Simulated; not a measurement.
# One crystal, many levels of theory: WS2 (layers cut from the bulk crystal)

Wanted: a ladder of band gaps for WS2 (layers cut from the bulk crystal), cheapest first.

Main program and level: unnamed code; density functionals, hybrids and G0W0, plane waves, PAW.

## (1) The structure

The cell holds 3 atoms: 2 S and 1 W. Its edges and angles: a = 3.160 Å, b = 3.160 Å, c = 29.500 Å, α = 90.0°, β = 90.0°, γ = 120.0°. It derives from WS2. Vacuum lies along c.

The structure was relaxed with PBE-D3(BJ). The runs that relaxed it are not among those shown. Spin-orbit coupling is left out unless a step names it. The Coulomb interaction is cut off across the vacuum.

## (2) PBE on the 9×9×1 mesh

The cheap functional maps the bands first; the places of the edges decide which points the dearer methods must see.

This step: DFT, PBE, plane waves, PAW; PAW set soft_1.

Input file input.yaml:

```yaml
crystal:
  lattice:
    - [3.1596916238, 0.0, 0.0]
    - [-1.5798458119, 2.7363732143, 0.0]
    - [0.0, 0.0, 29.5]
  atoms:
    - { symbol: S, position: [0.6666666667, 0.3333333333, 0.4465721937] }
    - { symbol: W, position: [0.3333333333, 0.6666666667, 0.5] }
    - { symbol: S, position: [0.6666666667, 0.3333333333, 0.5534278063] }
  periodic: [true, true, false]
kpoints:
  mp_grid: { grid: [9, 9, 1] }
  band_path:
    path:
      - [0, 0, 0]
      - [0.5, 0, 0]
      - [0.3333333333333, 0.3333333333333, 0]
      - [0, 0, 0]
    npoints: 10
hamiltonian:
  xc: pbe
  pseudopotentials: { kind: paw, paw: { folder: soft_1 } }
scf:
  occupations: { method: fermi_dirac, width: 0.02 }
  n_extra_bands: 5
output:
  eigenvalues: true
  write_density: true
  write_potential: true
  elf: true
  volumetric_format: npy
```

Run with:

```console
$ dft run input.yaml --threads 2 --pin off --max-ram 73728MiB --backend cuda --events-out ev --progress --plain --runs-dir out --devices 1 --max-vram 13GiB
```

Numbers of over 12 decimals in the logs are rounded to 6 here.

The program printed:

```text
scf.n_extra_bands = 5 over 13 filled bands (N_el = 26.0): the run solves 18 bands
GPUs: using 1 of 1 available (devices: 1).
Engine: dft, x86_64-unknown-linux-gnu
Pseudopotentials: kind: paw
Pseudopotential: S, paw, valence charge 6, recommended cutoff 420 eV (normal), soft_1/S.paw
Pseudopotential: W, paw, valence charge 14, recommended cutoff 420 eV (normal), soft_1/W.paw
Functional definition: PBE
  parameter kappa = 0.804
  parameter beta = 0.066725
  exchange = pbe_x(kappa = kappa, mu = beta*pi^2/3)
  correlation = pbe_c(beta = beta)
device memory: the entry about to start is reckoned to put 1.6 GiB on a device that reports 71.2 GiB free (of which the cap on the GPU budget leaves the run 13.0 GiB)
GPU FFT provider: cuFFT
GPU libraries: cuBLAS 13.8.2, cuFFT 12.4.0, cuSOLVER 12.3.4
Crystal: 3 atoms, lattice volume = 255.060 Å³
Basis set: ecut = 420 eV, 4935 PW (Γ)
Bands: 18, of which v1, the nominal top of the filled ones, is band 13 counted from 1 (12 counted from 0)
Symmetry: 12 space group operations
Space group: P-6m2 (ITA 187), of the structure as read, at distance tolerance 6.3e-5 Å
k-points: 12 of 81 (time reversal used)
Non-local potential: S, projectors of the file, l = 0: 2, l = 1: 2, l = 2: 1
Non-local potential: W, projectors of the file, l = 0: 3, l = 1: 2, l = 2: 2, l = 3: 1
PAW form: soft (Blöchl's): semilocal exchange-correlation on the pseudo side does not see the compensation charge
PAW one-centre angular grid: S, 110 points (default); XC on 64 Gauss nodes
PAW one-centre angular grid: W, 590 points (default); XC on 64 Gauss nodes
Initial density: superposition of atomic densities (neutral atoms: chi_scale 0, normalization atom)
Initial wavefunctions: pseudopotential atomic-orbital guess
GPU buffer pool allocated for 115200 grid points (all kernels)
GPU transforms: local potential and band sums: pruned to the plane-wave sphere, on 24×24×200
Functional: x = pbe(κ = 0.804, μ = 0.219515), c = pbe(β = 0.066725)
SCF iter   1: F=—  HF=-12192.943647 eV  |F-HF|=—  |Δ(HF+E_count)|=         —  Δρ=2.16e-2  dr2=1.36e0  ethr=3.10e-3  ⟨swp⟩=19.8  Hψ=2609  notcnv=0
preconditioner: auto → none  [insulator: Δε(μ)=1.923 eV  Ē_g=9.702 eV  σ=0.020 eV  W_gap=1.00  n_scr=16 (ndim 8)  ℏωp=9.9 eV  f_vac=0.756  D(μ)=0.00/eV (n_scr^D=0)  ε∞_Penn≈2.0]
SCF iter   2: F=—  HF=-12192.563585 eV  |F-HF|=—  |Δ(HF+E_count)|=   3.80e-1  Δρ=9.20e-3  dr2=2.28e-1  ethr=3.10e-3  ⟨swp⟩=4.5  Hψ=653  notcnv=0  defer=12
SCF iter   3: F=—  HF=-12192.589959 eV  |F-HF|=—  |Δ(HF+E_count)|=   2.64e-2  Δρ=7.48e-3  dr2=4.08e-1  ethr=8.76e-4  ⟨swp⟩=4.3  Hψ=519  notcnv=0  defer=12
SCF iter   4: F=—  HF=-12192.526316 eV  |F-HF|=—  |Δ(HF+E_count)|=   6.36e-2  Δρ=3.42e-3  dr2=2.04e-2  ethr=8.76e-4  ⟨swp⟩=3.5  Hψ=446  notcnv=0  defer=12
SCF iter   5: F=—  HF=-12192.526101 eV  |F-HF|=—  |Δ(HF+E_count)|=   2.16e-4  Δρ=6.35e-4  dr2=1.94e-3  ethr=7.86e-5  ⟨swp⟩=3.5  Hψ=455  notcnv=0  defer=12
SCF iter   6: F=—  HF=-12192.525891 eV  |F-HF|=—  |Δ(HF+E_count)|=   2.09e-4  Δρ=2.47e-4  dr2=1.10e-4  ethr=7.45e-6  ⟨swp⟩=2.8  Hψ=395  notcnv=0  defer=12
SCF iter   7: F=—  HF=-12192.525845 eV  |F-HF|=—  |Δ(HF+E_count)|=   4.61e-5  Δρ=7.07e-5  dr2=3.07e-5  ethr=4.23e-7  ⟨swp⟩=3.8  Hψ=500  notcnv=0  defer=12
SCF iter   8: F=—  HF=-12192.525971 eV  |F-HF|=—  |Δ(HF+E_count)|=   1.25e-4  Δρ=2.18e-5  dr2=2.99e-6  ethr=1.18e-7  ⟨swp⟩=3.1  Hψ=372  notcnv=0  defer=12
SCF iter   9: F=-12192.525970 eV  HF=-12192.525970 eV  |F-HF|=7.61e-8  |Δ(HF+E_count)|=   5.26e-7  Δρ=4.85e-6  dr2=9.02e-8  ethr=3.85e-10  ⟨swp⟩=16.2  Hψ=1482  notcnv=0
SCF 1 converged in 9 iterations: F = -12192.525970 eV  dr2 = 9.02e-8
[...]
device memory: the entry about to start is reckoned to put 1.6 GiB on a device that reports 65.4 GiB free (of which the cap on the GPU budget leaves the run 13.0 GiB)
NSCF: frozen V_eff on 31 k-points, pencils in batches of 32, up to order 80
WARN: The output density's exchange-correlation potential varies sharply where the density is thin. Do not read a vacuum level from v_tot or v_xc, or from such a field of the output density. On a cell that repeats whose density bears no net charge and no dipole along the vacuum's axis use v_es (v_loc + v_h of the components); under efield.dipole_correction with no amplitude use v_es + v_field, which holds any externa [...]
SCF converged after 9 iterations
Free energy (F): -12192.525970 eV
Harris-Foulkes:  -12192.525970 eV  (|F-HF|=7.61e-8)
Internal energy: -12192.525970 eV  (E = F + TS)
E sigma→0 (E₀):  -12192.525970 eV
Fermi energy:    -4.725506 eV
--- Per-component energies (eV) ---
  E_band       = -622.091715
  E_kinetic    = 634.159860
  E_local      = -43532.024067  (includes V_loc(G=0)·N_el)
  E_nonlocal   = 43.788459
  E_hartree    = 21405.270715
  E_xc         = -445.877981
  E_vxc        = -397.318762  (∫ρ·V_xc dr)
  E_paw        = -9794.686430  (= ΣΔE_a)
  E_vpaw       = -181.245435  (= ΣTr[D̂ρ^β])
  E_aug_tail   = 0.000155  (compensation charges beyond the density's cutoff)
  E_ewald      = 19496.843319
  E_smearing   = -0.000000  (= −TS)
  E_closure    = -0.000000  (closes the sum)
  Σ components = -12192.525970   (vs F -12192.525970, Δ=0.00e0)
--- Band table (eV; the first three rows and the last of 12) ---
  k-point 0: bands = [... 9 lower, -7.8798, -7.2534, -7.2534, -5.8176, -2.7463, -2.7463, -2.6148, -2.6148, ... 1 higher]
  k-point 1: bands = [... 9 lower, -8.2987, -7.5651, -7.0600, -5.9176, -3.0750, -2.8804, -2.7884, -2.3824, ... 1 higher]
  k-point 2: bands = [... 9 lower, -8.1894, -7.7856, -7.2773, -6.4191, -3.4318, -3.0670, -2.6310, -1.6886, ... 1 higher]
  k-point 11: bands = [... 9 lower, -9.5819, -8.9741, -8.1157, -5.6854, -3.7656, -2.3916, -1.6130, -0.0453, ... 1 higher]
```

Elapsed: 11 s, on 1 × NVIDIA H100 80GB HBM3 (shared by 6 runs) with 2 threads of AMD EPYC 7R13 (Zen 3), shared host; peak memory 0.96 GiB; 3.1 s of CPU time.

Numbers from this step:

```
filled bands                    : 13
gap                             : 1.920 eV
valence top at                  : K
conduction bottom at            : K
least direct gap                : 1.920 eV
cell height                     : 29.5 Å
thickness between outer atoms   : 3.152 Å
ionisation potential (top face) : 5.685 eV
electron affinity (top face)    : 3.766 eV
```

The gap is direct, at (0.333, 0.333, 0.000).

## (3) PBE+SOC on the 9×9×1 mesh

Spin-orbit coupling can split or shift the edges; a non-collinear run measures by how much.

This step: DFT, PBE with spin-orbit coupling, plane waves, PAW; PAW set soft_1.

Input file input.yaml:

```yaml
crystal:
  lattice:
    - [3.1596916238, 0.0, 0.0]
    - [-1.5798458119, 2.7363732143, 0.0]
    - [0.0, 0.0, 29.5]
  atoms:
    - { symbol: S, position: [0.6666666667, 0.3333333333, 0.4465721937] }
    - { symbol: W, position: [0.3333333333, 0.6666666667, 0.5] }
    - { symbol: S, position: [0.6666666667, 0.3333333333, 0.5534278063] }
  periodic: [true, true, false]
kpoints:
  mp_grid: { grid: [9, 9, 1] }
  band_path:
    path: [[0.0, 0.0, 0.0], [0.5, 0.0, 0.0], [0.3333333333, 0.3333333333, 0.0]]
    npoints: 1
hamiltonian:
  xc: pbe
  pseudopotentials: { kind: paw_fr, paw: { folder: soft_1 } }
scf:
  occupations: { method: fixed }
  n_extra_bands: 10
magnetization:
  noncollinear: true
  spin_orbit: true
output:
  eigenvalues: true
```

The program printed:

```text
[...]
GPUs: using 1 of 1 available (devices: 1).
[...]
non-collinear run that drives no moment, with spin-orbit: no starting moment large enough to seed its density (crystal.atoms[].spin), no starting occupations that ask for one, no magnetisation constraint and no magnetic field, so the semilocal B_xc is pinned to zero
[...]
GPU FFT provider: cuFFT
GPU libraries: cuBLAS 13.8.2, cuFFT 12.4.0, cuSOLVER 12.3.4
Crystal: 3 atoms, lattice volume = 255.060 Å³
Basis set: ecut = 420 eV, 4935 PW (Γ)
Bands: 36, of which v1, the nominal top of the filled ones, is band 26 counted from 1 (25 counted from 0)
Symmetry: 12 space group operations + 12 with time reversal
[...]
k-points: 12 of 81 (time reversal used)
Projection manifold: j_resolved (fully-relativistic pseudo-atomic orbitals)
[...]
GPU buffer pool allocated for 115200 grid points (all kernels)
[...]
NSCF: frozen V_eff on 3 k-points
SCF converged after 9 iterations
Magnetization: |M| = 0.0000 μB,  M = (+0.0000, +0.0000, +0.0000) μB
Absolute magnetization: 0.0000 μB (∫|m|)
  site 0: m = (+0.0000, +0.0000, +0.0000) μB, |m| = 0.0000 μB  (R = 0.99 Å)
  site 1: m = (+0.0000, +0.0000, +0.0000) μB, |m| = 0.0000 μB  (R = 0.99 Å)
  site 2: m = (+0.0000, +0.0000, +0.0000) μB, |m| = 0.0000 μB  (R = 0.99 Å)
Free energy (F): -12217.151001 eV
[...]
Internal energy: -12217.151001 eV  (E = F + TS)
E sigma→0 (E₀):  -12217.151001 eV
Fermi energy:    -5.466420 eV
[...]
--- Band table (eV; the first three rows and the last of 12) ---
  k-point 0: bands = [... 22 lower, -7.1426, -7.1426, -5.7850, -5.7850, -2.8240, -2.8240, -2.7970, -2.7970, ... 6 higher]
  k-point 1: bands = [... 22 lower, -7.0586, -7.0586, -5.8921, -5.8921, -3.1452, -3.1452, -2.8426, -2.8426, ... 6 higher]
  k-point 2: bands = [... 22 lower, -7.2749, -7.2749, -6.3966, -6.3966, -3.4870, -3.4870, -3.0257, -3.0257, ... 6 higher]
  k-point 11: bands = [... 22 lower, -8.1540, -8.0848, -5.8861, -5.4664, -3.8052, -3.7698, -2.4052, -2.3766, ... 6 higher]
```

Wall time 8.5 s (1 × NVIDIA H100 80GB HBM3 (shared by 6 runs) with 2 threads); peak memory 0.95 GiB.

Numbers from this step:

```
gap                             : 1.661 eV
valence top at                  : K
conduction bottom at            : K
least direct gap                : 1.661 eV
cell height                     : 29.5 Å
thickness between outer atoms   : 3.152 Å
ionisation potential (top face) : 5.466 eV
electron affinity (top face)    : 3.805 eV
```

The gap stands −0.26 eV against PBE.

## (4) HSE06 on the 9×9×1 mesh

HSE06 mixes in a quarter of exact exchange at short range. Exchange couples all pairs of k points, which makes a full band path dear, so levels are read on the mesh and at chosen points.

This step: DFT, HSE06, plane waves, PAW; PAW set soft_1.

Edit input.yaml of step 3 so:

```diff
@@ -16,10 +16,7 @@
 hamiltonian:
-  xc: pbe
-  pseudopotentials: { kind: paw_fr, paw: { folder: soft_1 } }
+  xc: hse06
+  pseudopotentials: { kind: paw, paw: { folder: soft_1 } }
 scf:
   occupations: { method: fixed }
-  n_extra_bands: 10
-magnetization:
-  noncollinear: true
-  spin_orbit: true
+  n_extra_bands: 5
 output:
```

The program printed:

```text
[...]
GPUs: using 1 of 1 available (devices: 1).
[...]
davidson cushion auto → on  (no smearing: the cushion is to keep the highest requested band from converging to the state above it; pin scf.eigensolver.cushion to override)
[...]
GPU FFT provider: cuFFT
GPU libraries: cuBLAS 13.8.2, cuFFT 12.4.0, cuSOLVER 12.3.4
Crystal: 3 atoms, lattice volume = 255.060 Å³
Basis set: ecut = 420 eV, 4935 PW (Γ)
[...]
k-point 0: bands = [... 9 lower, -8.6681, -7.8814, -7.8814, -6.2550, -2.4196, -2.4196, -2.3202, -2.3202, ... 1 higher]
  k-point 1: bands = [... 9 lower, -9.1079, -8.2292, -7.7400, -6.3814, -2.8216, -2.5556, -2.5165, -2.0161, ... 1 higher]
  k-point 2: bands = [... 9 lower, -8.9348, -8.5429, -8.0135, -6.9514, -3.2172, -2.8251, -2.2853, -1.2414, ... 1 higher]
  k-point 11: bands = [... 9 lower, -10.5788, -9.8724, -8.9632, -6.0898, -3.6747, -2.0118, -1.2041, 0.5793, ... 1 higher]
  the weakly bound empty levels are not read free of the cell's end (exact_exchange)
[key lines of the parts left out:]
Free energy (F): -12194.497163 eV
Fermi energy:    -6.089809 eV
```

The job ended after 23 s (1 × NVIDIA H100 80GB HBM3 (shared by 6 runs) with 2 threads; peak memory 1.6 GiB; 26 s of CPU time).

This step gave:

```yaml
gap: 2.415 eV
valence_top_at: K
conduction_bottom_at: K
least_direct_gap: 2.415 eV
ionisation_potential_top_face: 6.090 eV
electron_affinity_top_face: 3.675 eV
```

The gap stands +0.50 eV against PBE.

## (5) G0W0@PBE, 9×9×1 mesh, 339 empty bands, screening to 70 eV, PAW set soft_1 files

G0W0 replaces the xc potential by the self-energy, built once from these orbitals. Only a window of levels is corrected, while the sums run over the empty bands that the input names. This step takes PAW set soft_1 files.

This step: G0W0 on PBE, plane waves, PAW; PAW set soft_1.

Edit input.yaml of step 4 so:

```diff
@@ -12,7 +12,4 @@
   mp_grid: { grid: [9, 9, 1] }
-  band_path:
-    path: [[0.0, 0.0, 0.0], [0.5, 0.0, 0.0], [0.3333333333, 0.3333333333, 0.0]]
-    npoints: 1
 hamiltonian:
-  xc: hse06
+  xc: pbe
   pseudopotentials: { kind: paw, paw: { folder: soft_1 } }
@@ -20,4 +17,8 @@
   occupations: { method: fixed }
-  n_extra_bands: 5
-output:
-  eigenvalues: true
+  convergence: { dr2_threshold: 1.0e-10 }
+gw:
+  n_empty_bands: 339
+  ecut_chi: 70.0
+  qp_bands: [v2, c2]
+  qp_kpoints: band_edges
+  screening: { model: contour_deformation }
```

The program printed:

```text
GPUs: using 1 of 1 available (devices: 1).
[...]
GPU FFT provider: cuFFT
GPU libraries: cuBLAS 13.8.2, cuFFT 12.4.0, cuSOLVER 12.3.4
Crystal: 3 atoms, lattice volume = 255.060 Å³
Basis set: ecut = 420 eV, 4935 PW (Γ)
Bands: 17, of which v1, the nominal top of the filled ones, is band 13 counted from 1 (12 counted from 0)
[... 1 set-up line as in the run before ...]
[...]
k-points: 12 of 81 (time reversal used)
[...]
1    15     -2.8801   -13.6185    -3.9269   -18.2931  0.7464    -2.1181    -2.1325  root
[...]
11    12     -8.1155   -19.8636     2.8254   -16.6436  0.7062    -8.5156    -8.5100  root
    11    13     -5.6851   -18.8194     0.5074   -18.1494  0.7446    -5.8481    -5.8477  root
    11    14     -3.7654   -15.8388    -3.4053   -19.9091  0.7453    -3.0910    -3.1005  root
    11    15     -2.3914   -12.1305    -4.1599   -17.0045  0.7429    -1.6627    -1.6772  root
[key lines of the parts left out:]
SCF converged after 12 iterations
Free energy (F): -12192.525970 eV
Fermi energy:    -5.685149 eV
```

Wall time 49 s (1 × NVIDIA H100 80GB HBM3 (shared by 6 runs) with 2 threads); peak memory 1.7 GiB.

This step gave:

```yaml
bands_summed: 352
plane_waves_in_the_screening_matrix: 329
g0w0_gap_on_the_mesh: 2.747 eV
k_of_the_valence_top: 0.3333, 0.3333, 0
k_of_the_conduction_bottom: 0.3333, 0.3333, 0
starting_gap_on_the_mesh: 1.920 eV
least_direct_g0w0_gap_on_the_computed_points: 2.747 eV
```

The gap on the mesh goes from 1.92 eV to 2.75 eV, a correction of +0.83 eV. Between the two edge states, bare exchange in place of the xc potential would open the gap by 4.74 eV, and correlation takes back 3.91 eV.

## (6) All levels together

Times are wall times on 1 × NVIDIA H100 80GB HBM3 (shared by 6 runs) with 2 threads of AMD EPYC 7R13 (Zen 3), shared host, good to a factor of about two. G0W0 rows are gaps on the mesh, lowered by the amount that the mesh misses the start's edges, a rough step that assumes the same correction there, and left as they are where G0W0 moved an edge. Each GW time includes its own self-consistent start, and the row with a band path holds that path's cost.

```csv
level,mesh,"empty bands, cutoff",gap (eV),least direct gap (eV),time
PBE,9×9×1,-,1.92,1.92,11 s
PBE+SOC,9×9×1,-,1.66,1.66,8.5 s
HSE06,9×9×1,-,2.42,2.42,23 s
G0W0@PBE,9×9×1,"339, 70 eV",2.75,-,49 s
```

## (7) Results

| Item | Value |
| --- | --- |
| PBE | 1.92 eV |
| PBE+SOC | 1.66 eV |
| HSE06 | 2.42 eV |
| G0W0@PBE | 2.75 eV (352 bands) |
| how G0W0 is read | gap on the mesh, lowered by the amount that the mesh misses the start's edges, a rough step that assumes the same correction there |
| known limits | not at the basis limit; coarse mesh for a sheet; no spin-orbit coupling |

In words: No functional comes within 0.25 eV of G0W0@PBE. Of the functionals, HSE06 lies nearest G0W0@PBE (−0.33 eV), at 0.47 times its time. Spin-orbit coupling changes the PBE gap by −0.26 eV; only rows marked SOC hold it. Bands and cutoff are finite, so the gap is not at the basis limit. The miss can reach some tenths of an eV and take either sign; the mesh is an error of its own. The mesh in the plane is coarse for a sheet; gap and any exciton binding can still move on denser ones.

[Paths, hosts, dates, memory and timing lines, banners, echoed tables and standing remarks are left out of the program output.]

[Logs are printed without paths, hosts, clocks, repeated set-up lines and the standing remarks that a program may print on its own settings, such as how far it seeks lower states.]

[Runs of the session that timed out or met a known fault of the program may be left out.]

[Cells called generated may have been cut or substituted from an entry of the Crystallography Open Database or the Materials Project.]

[Hosts, paths, dates, database ids (printed as entryN), source tags and the programs' standing remarks are cut or masked in the printed files.]
